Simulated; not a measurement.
**A hole started on one O atom in VCrO4 (Cmcm)**

Aim: find out whether an added hole stays on one O atom in VCrO4 (Cmcm) by distorting the lattice there, how its energy compares with the band edge, and how the answer depends on the level of theory. The model is a cell of 48 host atoms.

Method: plane-wave PAW DFT, PBEsol+U; relaxation of all atoms of a supercell at fixed charge in a uniform background; PAW set soft_1.

## 1. Starting point

The cell holds 48 atoms: 8 V, 8 Cr and 32 O. Cell: a = 10.245 Å, b = 8.210 Å, c = 9.968 Å, α = 67.8°, β = 47.9°, γ = 64.3°. It derives from VCrO4 (space group Cmcm). Nearest the centre at fractional (0.603, 0.367, 0.633): O40 at 0.00 Å, V4 at 1.86 Å, Cr12 at 2.16 Å, O42 at 2.66 Å, O19 at 2.78 Å, O32 at 2.78 Å, O46 at 2.81 Å, O47 at 2.81 Å. The cell carries charge +1.

The host's dielectric constants go in as inputs: (5.36, 5.40, 4.98) for the electrons alone, (10.13, 9.59, 8.31) with the ions, computed on the host (DFPT, PBEsol+U).

The cell's shortest repeat is 8.2 Å.

The centre named in tables marks the trial (one O atom), and distances without another origin count from it. The distances above are those of the displaced start. The host is magnetic; its moments were started antiferromagnetic in the unit cell, high spin, and no other order was tried. Moments below are changes from the cell without the carrier.

## 2. Relaxation with the hole, PBEsol+U (6 eV)

The host needs a Hubbard term on its metal atoms. It doesn't act on O, so self-interaction there is left as in the semilocal functional. U acts on V d 6.0 eV, Cr d 6.0 eV, through orthogonalised atomic orbitals. A carrier doesn't trap itself from the perfect lattice, where equivalent sites compete, so the atoms around the trial site start displaced and the site's starting moment is changed by the carrier's spin. The total moment is locked to the host's, changed by one carrier.

qp1_M1_trap.U6relax/input.yaml

```yaml
crystal:
  lattice:
    - [0.0, 8.27410841, 6.04108019]
    - [5.55936973, -2.3e-07, 6.04108051]
    - [5.55936973, 8.27410864, -3.2e-07]
  atoms:
    - { symbol: V, position: [0.05276, 0.69724, 0.30276] }
    - { symbol: V, position: [0.05276, 0.69724, 0.80276] }
    - { symbol: V, position: [0.55276, 0.19724, 0.30276] }
    - { symbol: V, position: [0.546769, 0.176745, 0.823255] }
    - { symbol: V, position: [0.44724, 0.80276, 0.19724] }
    - { symbol: V, position: [0.44724, 0.80276, 0.69724] }
    - { symbol: V, position: [0.94724, 0.30276, 0.19724] }
    - { symbol: V, position: [0.94724, 0.30276, 0.69724] }
    - { symbol: Cr, position: [0.0, 0.0, 0.0], spin: 3.0 }
    - { symbol: Cr, position: [0.0, 0.0, 0.5], spin: 3.0 }
    - { symbol: Cr, position: [0.5, 0.5, 0.0], spin: 3.0 }
    - { symbol: Cr, position: [0.489464, 0.513515, 0.486485], spin: 3.0 }
    - { symbol: Cr, position: [0.25, 0.25, 0.25], spin: -3.0 }
    - { symbol: Cr, position: [0.25, 0.25, 0.75], spin: -3.0 }
    - { symbol: Cr, position: [0.75, 0.75, 0.25], spin: -3.0 }
    - { symbol: Cr, position: [0.75, 0.75, 0.75], spin: -3.0 }
    - { symbol: O, position: [0.253251, 0.996748, 0.268516] }
    - { symbol: O, position: [0.253251, 0.996748, 0.768516] }
    - { symbol: O, position: [0.753251, 0.496748, 0.268516] }
    - { symbol: O, position: [0.753251, 0.496748, 0.768516] }
    - { symbol: O, position: [0.246749, 0.503252, 0.231484] }
    - { symbol: O, position: [0.246749, 0.503252, 0.731484] }
    - { symbol: O, position: [0.746749, 0.003252, 0.231484] }
    - { symbol: O, position: [0.746749, 0.003252, 0.731484] }
    - { symbol: O, position: [0.481485, 0.268516, 0.496748] }
    - { symbol: O, position: [0.481485, 0.268516, 0.996748] }
    - { symbol: O, position: [0.981485, 0.768516, 0.496748] }
    - { symbol: O, position: [0.981485, 0.768516, 0.996748] }
    - { symbol: O, position: [0.018515, 0.231484, 0.003252] }
    - { symbol: O, position: [0.018515, 0.231484, 0.503252] }
    - { symbol: O, position: [0.518515, 0.731484, 0.003252] }
    - { symbol: O, position: [0.518515, 0.731484, 0.503252] }
    - { symbol: O, position: [0.116895, 0.352868, 0.147132] }
    - { symbol: O, position: [0.116895, 0.352868, 0.647132] }
    - { symbol: O, position: [0.616895, 0.852868, 0.147132] }
    - { symbol: O, position: [0.616895, 0.852868, 0.647132] }
    - { symbol: O, position: [0.102868, 0.866895, 0.133105] }
    - { symbol: O, position: [0.102868, 0.866895, 0.633105] }
    - { symbol: O, position: [0.602868, 0.366895, 0.133105] }
    - { symbol: O, position: [0.602868, 0.366895, 0.633105], spin: 1.0 }
    - { symbol: O, position: [0.383105, 0.147132, 0.352868] }
    - { symbol: O, position: [0.383105, 0.147132, 0.852868] }
    - { symbol: O, position: [0.883105, 0.647132, 0.352868] }
    - { symbol: O, position: [0.883105, 0.647132, 0.852868] }
    - { symbol: O, position: [0.397132, 0.633105, 0.366895] }
    - { symbol: O, position: [0.397132, 0.633105, 0.866895] }
    - { symbol: O, position: [0.897132, 0.133105, 0.366895] }
    - { symbol: O, position: [0.897132, 0.133105, 0.866895] }
  host:
    repeats: [1, 1, 1]
    atoms:
      - { symbol: V, position: [0.05276, 0.69724, 0.30276] }
      - { symbol: V, position: [0.05276, 0.69724, 0.80276] }
      # ... 46 more atoms of the perfect host
total_charge: 1
basis:
  ecutwfc: 420
  xc_grid: 2
hamiltonian:
  xc: pbesol
  hubbard:
    sites: [{ species: V, l: d, u_eff: 6.0 }, { species: Cr, l: d, u_eff: 6.0 }]
    projectors: ortho-atomic
  pseudopotentials: { kind: paw, paw: { folder: soft_1 }, xc_functional: pbe }
kpoints:
  mp_grid: { grid: [1, 1, 1] }
magnetization:
  spin_polarized: true
  initial_magnetization: 1
  spin_locking: { lock_magnetization: hard }
scf:
  occupations: { method: fixed }
  max_iter: 100
output:
  forces: true
  charged_corrections:
    epsilon: [5.36, 5.4, 4.98]
    static_epsilon: [10.13, 9.59, 8.31]
    defect_position: [0.602867, 0.366894, 0.633106]
relax:
  f_tol: 0.025
  max_steps: 60
  random_displacement: { amplitude: 0.02, seed: 8016 }
checkpoint:
  write: "../qp1_M1_trap.U6relax.run"
  compress: false
  write_wavefunctions: true
  write_every: 100000
```

Launch:

```
dft run input.yaml --threads 4 --pin off --max-ram 9420MiB --backend cpu --events-out ev --progress --plain --runs-dir out
```

Numbers of over 12 decimals in the logs are rounded to 6 here.

Output:

```text
[... repeated set-up lines and file paths are left out, and long positions are rounded to six places ...]
Engine: dft, aarch64-unknown-linux-gnu
Pseudopotentials: kind: paw
Pseudopotential: V, paw, valence charge 13, recommended cutoff 420 eV (normal), soft_1/V.paw
Pseudopotential: Cr, paw, valence charge 14, recommended cutoff 420 eV (normal), soft_1/Cr.paw
Pseudopotential: O, paw, valence charge 6, recommended cutoff 420 eV (normal), soft_1/O.paw
Functional definition: PBEsol
  exchange = pbesol_x
  correlation = pbesol_c
Crystal: 48 atoms, lattice volume = 555.765 Å³
Basis set: ecut = 420 eV, 10849 PW (Γ), exchange–correlation on 144×120×144 points (8 copies of the dense FFT grid, shifted against one another)
Bands: 252, of which v1, the nominal top of the filled ones, is band 204 counted from 1 (203 counted from 0)
Symmetry: 1 space group operations
k-points: 1
Non-local potential: V, projectors of the file, l = 0: 3, l = 1: 2, l = 2: 3, l = 3: 1
Non-local potential: Cr, projectors of the file, l = 0: 3, l = 1: 2, l = 2: 3, l = 3: 1
Non-local potential: O, projectors of the file, l = 0: 2, l = 1: 2, l = 2: 1
PAW form: soft (Blöchl's): semilocal exchange-correlation on the pseudo side does not see the compensation charge
PAW frozen core: V, regenerated for the run's functional, and the local potential with it (the file was generated under x = pbe(κ = 0.804, μ = 0.219515), c = pbe(β = 0.066725))
PAW frozen core: Cr, regenerated for the run's functional, and the local potential with it (the file was generated under x = pbe(κ = 0.804, μ = 0.219515), c = pbe(β = 0.066725))
PAW frozen core: O, regenerated for the run's functional, and the local potential with it (the file was generated under x = pbe(κ = 0.804, μ = 0.219515), c = pbe(β = 0.066725))
PAW one-centre angular grid: V, 590 points (default); XC on 64 Gauss nodes
PAW one-centre angular grid: Cr, 590 points (default); XC on 64 Gauss nodes
PAW one-centre angular grid: O, 110 points (default); XC on 64 Gauss nodes
Initial density: superposition of atomic densities (chi_scale 0.1, normalization cell, long waves kept (reshape's long-wave potential 0.07 eV rms))
Starting moments: Σ|m| = 25 μB on 9 of 48 sites
Initial wavefunctions: pseudopotential atomic-orbital guess
Functional: x = pbesol(κ = 0.804, μ = 0.123457), c = pbesol(β = 0.046)
SCF iter   1: F=—  HF=-67761.314901 eV  |F-HF|=—  |Δ(HF+E_count)|=         —  Δρ=4.16e-2 (↑4.13e-2 ↓4.16e-2)  dr2=2.62e1  dr2_m=2.61e0  M=1.000 μB ∫|m|=30.311 μB  β_m=0.30  ethr=3.10e-3  ⟨swp⟩=4.0  Hψ=1395  notcnv=0  defer=85
preconditioner: auto → Resta (q_TF=auto, 2.590 Å⁻¹)  ε∞=8.3  [insulator: Δε(μ)=0.317 eV  Ē_g=9.746 eV  n_scr=166 (ndim 8)  ℏωp=26.3 eV  f_vac=0.019  ε∞_Penn≈8.3]
spin=Collinear: Resta preconditioning applied to the charge; magnetization (m = ρ↑ − ρ↓) channel mixes plain (no charge-response kernel on spin).
SCF iter   2: F=—  HF=-67765.746210 eV  |F-HF|=—  |Δ(HF+E_count)|=    4.43e0  Δρ=3.56e-2 (↑2.80e-2 ↓3.56e-2)  dr2=1.36e1  dr2_m=1.96e0  M=1.000 μB ∫|m|=28.578 μB  β_m=0.48  ethr=3.10e-3  ⟨swp⟩=2.0  Hψ=744  notcnv=0  defer=82
SCF iter   3: F=—  HF=-67770.886777 eV  |F-HF|=—  |Δ(HF+E_count)|=    5.14e0  Δρ=2.56e-2 (↑2.02e-2 ↓2.56e-2)  dr2=9.63e0  dr2_m=6.72e-1  M=1.000 μB ∫|m|=29.081 μB  β_m=0.61  ethr=3.10e-3  ⟨swp⟩=3.0  Hψ=666  notcnv=0  defer=83
SCF iter   4: F=—  HF=-67773.255797 eV  |F-HF|=—  |Δ(HF+E_count)|=    2.37e0  Δρ=1.15e-2 (↑8.22e-3 ↓1.15e-2)  dr2=1.98e0  dr2_m=1.17e-1  M=1.000 μB ∫|m|=28.016 μB  β_m=0.58  ethr=2.37e-3  ⟨swp⟩=3.0  Hψ=859  notcnv=0  defer=80
SCF iter   5: F=—  HF=-67773.270754 eV  |F-HF|=—  |Δ(HF+E_count)|=   1.50e-2  Δρ=7.55e-3 (↑4.91e-3 ↓7.55e-3)  dr2=6.58e-1  dr2_m=5.57e-2  M=1.000 μB ∫|m|=27.744 μB  β_m=0.62  ethr=4.86e-4  ⟨swp⟩=3.5  Hψ=1388  notcnv=0  defer=87
SCF iter   6: F=—  HF=-67773.336621 eV  |F-HF|=—  |Δ(HF+E_count)|=   6.59e-2  Δρ=3.45e-3 (↑2.95e-3 ↓3.45e-3)  dr2=2.09e-1  dr2_m=1.59e-2  M=1.000 μB ∫|m|=27.462 μB  β_m=0.63  ethr=1.62e-4  ⟨swp⟩=4.0  Hψ=829  notcnv=0  defer=93
SCF iter   7: F=—  HF=-67773.365079 eV  |F-HF|=—  |Δ(HF+E_count)|=   2.85e-2  Δρ=1.23e-3 (↑8.37e-4 ↓1.23e-3)  dr2=1.88e-2  dr2_m=1.94e-3  M=1.000 μB ∫|m|=27.287 μB  β_m=0.73  ethr=5.14e-5  ⟨swp⟩=4.5  Hψ=759  notcnv=0  defer=93
SCF iter   8: F=—  HF=-67773.372260 eV  |F-HF|=—  |Δ(HF+E_count)|=   7.18e-3  Δρ=1.03e-3 (↑6.69e-4 ↓1.03e-3)  dr2=1.43e-2  dr2_m=1.04e-3  M=1.000 μB ∫|m|=27.210 μB  β_m=0.68  ethr=4.61e-6  ⟨swp⟩=2.0  Hψ=862  notcnv=0  defer=93
SCF iter   9: F=—  HF=-67773.372005 eV  |F-HF|=—  |Δ(HF+E_count)|=   2.55e-4  Δρ=5.37e-4 (↑3.98e-4 ↓5.37e-4)  dr2=5.00e-3  dr2_m=1.88e-4  M=1.000 μB ∫|m|=27.185 μB  β_m=0.65  ethr=3.51e-6  ⟨swp⟩=3.0  Hψ=675  notcnv=0  defer=93
SCF iter  10: F=—  HF=-67773.372089 eV  |F-HF|=—  |Δ(HF+E_count)|=   8.33e-5  Δρ=2.79e-4 (↑1.92e-4 ↓2.79e-4)  dr2=1.06e-3  dr2_m=8.80e-5  M=1.000 μB ∫|m|=27.176 μB  β_m=0.63  ethr=1.23e-6  ⟨swp⟩=2.0  Hψ=736  notcnv=0  defer=93
SCF iter  11: F=—  HF=-67773.372259 eV  |F-HF|=—  |Δ(HF+E_count)|=   1.71e-4  Δρ=2.56e-4 (↑1.09e-4 ↓2.56e-4)  dr2=6.16e-4  dr2_m=7.39e-5  M=1.000 μB ∫|m|=27.178 μB  β_m=0.65  ethr=2.60e-7  ⟨swp⟩=2.0  Hψ=729  notcnv=0  defer=93
SCF iter  12: F=—  HF=-67773.372298 eV  |F-HF|=—  |Δ(HF+E_count)|=   3.84e-5  Δρ=1.76e-4 (↑8.89e-5 ↓1.76e-4)  dr2=4.10e-4  dr2_m=2.61e-5  M=1.000 μB ∫|m|=27.176 μB  β_m=0.58  ethr=1.51e-7  ⟨swp⟩=2.0  Hψ=686  notcnv=0  defer=93
SCF iter  13: F=—  HF=-67773.372299 eV  |F-HF|=—  |Δ(HF+E_count)|=   1.68e-6  Δρ=5.51e-5 (↑5.28e-5 ↓5.51e-5)  dr2=4.46e-5  dr2_m=5.39e-6  M=1.000 μB ∫|m|=27.178 μB  β_m=0.57  ethr=1.01e-7  ⟨swp⟩=2.0  Hψ=589  notcnv=0  defer=93
SCF iter  14: F=-67773.372310 eV  HF=-67773.372310 eV  |F-HF|=6.91e-7  |Δ(HF+E_count)|=   1.05e-5  Δρ=3.71e-5 (↑2.79e-5 ↓3.71e-5)  dr2=1.18e-5  dr2_m=3.22e-6  M=1.000 μB ∫|m|=27.180 μB  ethr=3.84e-9  ⟨swp⟩=3.5  Hψ=1322  notcnv=0
SCF 1 converged in 14 iterations: F = -67773.372310 eV  dr2 = 1.18e-5
  greatest PAW one-centre occupation: 1.000 electrons in one spin orbital (limit 2), on the Cr atom at site 15 (counted from 0), in its partial waves of l = 0
relax step   1: F+E_penalty+E_count = -67773.37231048 eV  Δ(F+E_penalty+E_count) = +0.000e0 eV  max|allowed force component| = 4.415e0 eV/Å  Δτ_max = 0.0000 Å  (14 SCF iters, dr2 threshold 1.56e-5 eV, accepted)
[... the SCF cycles and remarks between the steps are left out from here to the last step ...]
relax step   2: F+E_penalty+E_count = -67774.09633162 eV  Δ(F+E_penalty+E_count) = -7.240e-1 eV  max|allowed force component| = 2.604e0 eV/Å  Δτ_max = 0.1134 Å  (10 SCF iters, dr2 threshold 1.00e-4 eV, accepted)
[...]
SCF iter   5: F=—  HF=-67774.612315 eV  |F-HF|=—  |Δ(HF+E_count)|=   1.05e-4  Δρ=7.25e-5 (↑5.39e-5 ↓7.25e-5)  dr2=5.09e-5  dr2_m=5.99e-6  M=1.000 μB ∫|m|=26.934 μB  β_m=0.41  ethr=1.23e-7  ⟨swp⟩=2.0  Hψ=639  notcnv=0  defer=80
SCF iter   6: F=—  HF=-67774.611396 eV  |F-HF|=—  |Δ(HF+E_count)|=   9.19e-4  Δρ=4.84e-5 (↑3.91e-5 ↓4.84e-5)  dr2=1.60e-5  dr2_m=4.13e-6  M=1.000 μB ∫|m|=26.934 μB  β_m=0.58  ethr=1.25e-8  ⟨swp⟩=2.0  Hψ=642  notcnv=0  defer=80
SCF iter   7: F=—  HF=-67774.611418 eV  |F-HF|=—  |Δ(HF+E_count)|=   2.18e-5  Δρ=6.97e-5 (↑2.22e-5 ↓6.97e-5)  dr2=4.20e-5  dr2_m=5.39e-6  M=1.000 μB ∫|m|=26.933 μB  β_m=0.55  ethr=3.92e-9  ⟨swp⟩=3.0  Hψ=741  notcnv=0  defer=80
SCF iter   8: F=—  HF=-67774.611425 eV  |F-HF|=—  |Δ(HF+E_count)|=   7.45e-6  Δρ=8.03e-5 (↑1.76e-5 ↓8.03e-5)  dr2=5.48e-5  dr2_m=6.63e-6  M=1.000 μB ∫|m|=26.933 μB  β_m=0.44  ethr=3.92e-9  ⟨swp⟩=2.0  Hψ=700  notcnv=0  defer=80
SCF iter   9: F=—  HF=-67774.611426 eV  |F-HF|=—  |Δ(HF+E_count)|=   7.53e-7  Δρ=2.81e-5 (↑1.06e-5 ↓2.81e-5)  dr2=6.75e-6  dr2_m=9.26e-7  M=1.000 μB ∫|m|=26.933 μB  β_m=0.64  ethr=3.92e-9  ⟨swp⟩=2.0  Hψ=636  notcnv=0  defer=80
SCF iter  10: F=—  HF=-67774.611428 eV  |F-HF|=—  |Δ(HF+E_count)|=   2.09e-6  Δρ=2.04e-5 (↑1.03e-5 ↓2.04e-5)  dr2=4.86e-6  dr2_m=3.94e-7  M=1.000 μB ∫|m|=26.933 μB  β_m=0.56  ethr=1.66e-9  ⟨swp⟩=2.0  Hψ=637  notcnv=0  defer=80
SCF iter  11: F=—  HF=-67774.611428 eV  |F-HF|=—  |Δ(HF+E_count)|=   3.75e-7  Δρ=8.01e-6 (↑3.28e-6 ↓8.01e-6)  dr2=5.09e-7  dr2_m=8.69e-8  M=1.000 μB ∫|m|=26.933 μB  β_m=0.60  ethr=1.20e-9  ⟨swp⟩=2.0  Hψ=637  notcnv=0  defer=80
SCF iter  12: F=—  HF=-67774.611428 eV  |F-HF|=—  |Δ(HF+E_count)|=   2.12e-7  Δρ=1.77e-5 (↑3.91e-6 ↓1.77e-5)  dr2=2.86e-6  dr2_m=3.04e-7  M=1.000 μB ∫|m|=26.933 μB  β_m=0.42  ethr=1.25e-10  ⟨swp⟩=2.5  Hψ=743  notcnv=0  defer=80  recentre
SCF iter  13: F=—  HF=-67774.611428 eV  |F-HF|=—  |Δ(HF+E_count)|=   1.50e-7  Δρ=6.10e-6 (↑1.68e-6 ↓6.10e-6)  dr2=2.65e-7  dr2_m=4.93e-8  M=1.000 μB ∫|m|=26.933 μB  β_m=0.57  ethr=1.25e-10  ⟨swp⟩=2.0  Hψ=700  notcnv=0  defer=80
SCF iter  14: F=-67774.611428 eV  HF=-67774.611428 eV  |F-HF|=9.08e-9  |Δ(HF+E_count)|=   3.30e-8  Δρ=1.54e-6 (↑1.43e-6 ↓1.54e-6)  dr2=2.78e-8  dr2_m=5.06e-9  M=1.000 μB ∫|m|=26.933 μB  ethr=2.46e-11  ⟨swp⟩=2.0  Hψ=1458  notcnv=0
SCF 6 converged in 14 iterations: F = -67774.611428 eV  dr2 = 2.78e-8
relax step   6: F+E_penalty+E_count = -67774.61142837 eV  Δ(F+E_penalty+E_count) = -2.743e-3 eV  max|allowed force component| = 1.894e-2 eV/Å  Δτ_max = 0.0149 Å  (14 SCF iters, accepted)
NSCF: frozen V_eff on 1 k-points
the band table was solved once a step of the walk had ended and its energy, with any forces and stress, was formed, with the checks that follow a solve (1478 applications of the Hamiltonian). They found nothing against the state; [...]
SCF converged after 14 iterations
Stability checked in part: among states of this total moment the steps that led to this state did not find it unstable. No probe was made; neither looks for a lower state of another moment (fixed_total_moment; see scf.lower_state_search)
Magnetization: 1.0000 μB (204.0000 up, 203.0000 down)
Absolute magnetization: 27.0146 μB (∫|ρ↑−ρ↓|, with the PAW one-centre terms)
Spin contamination: 12.2032 ħ² per cell (⟨S²⟩ above its minimum at these occupations)
Per-site moments (μB) at R_I (Å): [(-0.016981, 0.681859), (-0.017177, 0.681922), (-0.017081, 0.681888), [... 45 left out ...]
Free energy (F): -67774.611428 eV
Harris-Foulkes:  -67774.611428 eV  (|F-HF|=9.08e-9)
Internal energy: -67774.611428 eV  (E = F + TS)
E sigma→0 (E₀):  -67774.611428 eV
Fermi energy:    6.470671 (↑ 6.382381, ↓ 6.470671) eV
--- Per-component energies (eV) ---
  E_band       = -4958.759920
  E_kinetic    = 10061.566453
  E_local      = -38402.023882  (includes V_loc(G=0)·N_el)
  E_nonlocal   = 2679.957845
  E_hartree    = 15544.897306
  E_xc         = -4056.752130
  E_vxc        = -5185.992017  (∫ρ·V_xc dr)
  E_hubbard    = 75.313997  (on-site DFT+U / exact-exchange correction)
  E_vhub       = -24.560171  (the Hubbard potential's part of the band-sum identity)
  E_paw        = -23309.924938  (= ΣΔE_a)
  E_vpaw       = -5177.544157  (= ΣTr[D̂ρ^β])
  E_aug_tail   = 0.039370  (compensation charges beyond the density's cutoff)
  E_ewald      = -30371.292096
  E_core_change = 3.606646  (= ΣΔE_core)
  E_smearing   = -0.000000  (= −TS)
  E_closure    = 0.000000  (closes the sum)
  E_deformation_potential = 15.757613  (in the stress; not in F)
  Σ components = -67774.611428   (vs F -67774.611428, Δ=0.00e0)
--- Forces (eV/Å), atoms counted from 1 ---
  atom   1  V     -0.00730848     0.00219512     0.00926486
  atom   2  V     -0.00173594     0.00545945     0.00874031
  [... 1 atom left out ...]
  atom   4  V     -0.00404198    -0.00086215     0.01779053
  [... 7 atoms left out ...]
  atom  12  Cr     0.00214917     0.00355649    -0.00276644
  [... 6 atoms left out ...]
  atom  19  O     -0.00399759    -0.00196243    -0.00576113
  [... 4 atoms left out ...]
  atom  24  O      0.00385030     0.00308443     0.01602188
  [... 1 atom left out ...]
  atom  26  O     -0.00121706     0.00211387     0.01845533
  [... 5 atoms left out ...]
  atom  32  O      0.00233958    -0.00224917    -0.00655810
  [... 7 atoms left out ...]
  atom  40  O      0.00141081     0.00527583    -0.00874103
  [... 1 atom left out ...]
  atom  42  O      0.00154627    -0.00876056    -0.01058078
  [... 3 atoms left out ...]
  atom  46  O      0.00158630     0.00090036    -0.00008626
  atom  47  O     -0.00171704    -0.00309406    -0.00149991
  [... 1 atom left out ...]
  max |Σ_I F_I| component: 3.78e-5 eV/Å
--- Charged-cell corrections in eV (Makov–Payne, q = +1.000 e, ε = [10.130, 9.590, 8.310]) ---
  F (periodic)     = -67774.611428  (uncorrected; the corrections below are reported, never added to it)
  E_corr1          = +0.270163  (monopole, q²α_M/2ε̄L, of the cell on which ε is isotropic)
  F Makov-Payne    = -67774.341265  (F + E_corr1; no measured alignment; for a localised charge, not one spread in a band: unchecked)
  no potential alignment in this run, which stands beside a crystal: run the host's input off dft write-host-input, and read the two finished runs by dft place-levels (neither reads a slab, a wire or a sheet, whose cell leaves a vacuum)
--- Band table (eV) ---
  k-point 0 ↑: bands = ["-65.5371", "-65.5358", "-65.5343", "-65.5330", [... 244 left out ...] "12.2186", "12.3032", "12.3564", "12.3568"]
  k-point 0 ↓: bands = ["-65.5477", "-65.5462", "-65.5457", "-65.5444", [... 244 left out ...] "12.2234", "12.2859", "12.3465", "12.3477"]
Occupation matrices written to <dir>
--- The result so far, ahead of a search for a lower minimum behind the relaxation; the run's own can be another ---
--- Relaxed structure (6 steps of the walk, 5 accepted, 0 SCFs on fresh bases) ---
  F+E_penalty+E_count = -67774.61142837 eV   max|allowed force component| = 1.894e-2 eV/Å
  atoms:
    - { symbol: V, position: [0.051829, 0.697089, 0.303231] }
    - { symbol: V, position: [0.051890, 0.696852, 0.803222] }
    [... 1 atom left out ...]
    - { symbol: V, position: [0.551834, 0.196926, 0.803341] }
    [... 7 atoms left out ...]
    - { symbol: Cr, position: [0.499802, 0.500155, 0.499935] }
    [... 6 atoms left out ...]
    - { symbol: O, position: [0.753628, 0.497256, 0.268212] }
    [... 4 atoms left out ...]
    - { symbol: O, position: [0.745759, 0.003010, 0.731847] }
    [... 1 atom left out ...]
    - { symbol: O, position: [0.480302, 0.268383, 0.997293] }
    [... 5 atoms left out ...]
    - { symbol: O, position: [0.518974, 0.731915, 0.502848] }
    [... 7 atoms left out ...]
    - { symbol: O, position: [0.603220, 0.366752, 0.633397] }
    [... 1 atom left out ...]
    - { symbol: O, position: [0.382527, 0.145431, 0.854670] }
    [... 3 atoms left out ...]
    - { symbol: O, position: [0.396292, 0.633527, 0.866559] }
    - { symbol: O, position: [0.896235, 0.133613, 0.366709] }
    [... 49 atoms left out ...]
```

It took 82 s on 4 threads of Arm Neoverse V1, shared host; peak memory 1.2 GiB.

Step by step:

| step | energy less that of the first step (eV) | largest force component (eV/Å) |
| --- | --- | --- |
| 1 | 0.0000 | 4.4146 |
| 2 | -0.7240 | 2.6041 |
| 3 | -1.2170 | 0.2530 |
| 4 | -1.2114 | 0.2671 |
| 5 | -1.2364 | 0.0471 |
| 6 | -1.2391 | 0.0189 |

Relaxation step 4 was tried and not accepted.

The atoms that moved most (Å, from the sites as typed, ahead of the random displacement, the mean shift of all atoms taken out):

| atom | dx | dy | dz | length |
| --- | --- | --- | --- | --- |
| Cr12 | -0.001 | 0.198 | -0.021 | 0.199 |
| V4 | 0.000 | -0.122 | 0.150 | 0.194 |
| O42 | 0.000 | 0.011 | -0.016 | 0.019 |
| O44 | 0.000 | 0.010 | -0.016 | 0.019 |
| O41 | 0.000 | 0.010 | -0.016 | 0.019 |
| O35 | 0.000 | -0.015 | 0.011 | 0.018 |
| O43 | 0.000 | 0.009 | -0.015 | 0.017 |
| O34 | -0.001 | -0.013 | 0.011 | 0.017 |

The moves above count from the input, in which the atoms at the trial site were already displaced.

The atoms nearest to the centre after the run:

| atom | distance (Å) |
| --- | --- |
| O40 | 0.006 |
| V4 | 1.660 |
| Cr12 | 1.963 |
| O42 | 2.669 |
| O19 | 2.779 |
| O32 | 2.780 |
| O47 | 2.810 |
| O46 | 2.813 |
| O24 | 2.820 |
| O26 | 2.822 |
| O22 | 2.837 |
| O25 | 2.837 |

The sizes of all changes add to about 1.2 μB, shared by more than 30 atoms in effect: the carrier has spread out.

[end of part 1 of 3]

[Logs are printed without paths, hosts, clocks, repeated set-up lines and the standing remarks that a program may print on its own settings, such as how far it seeks lower states.]

[Hosts, paths, dates, database ids (printed as entryN), source tags and the programs' standing remarks are cut or masked in the printed files.]

[For some hosts the program warned that the k-mesh of the response run may be too coarse for force constants and the static dielectric constant; such warnings are not shown here.]
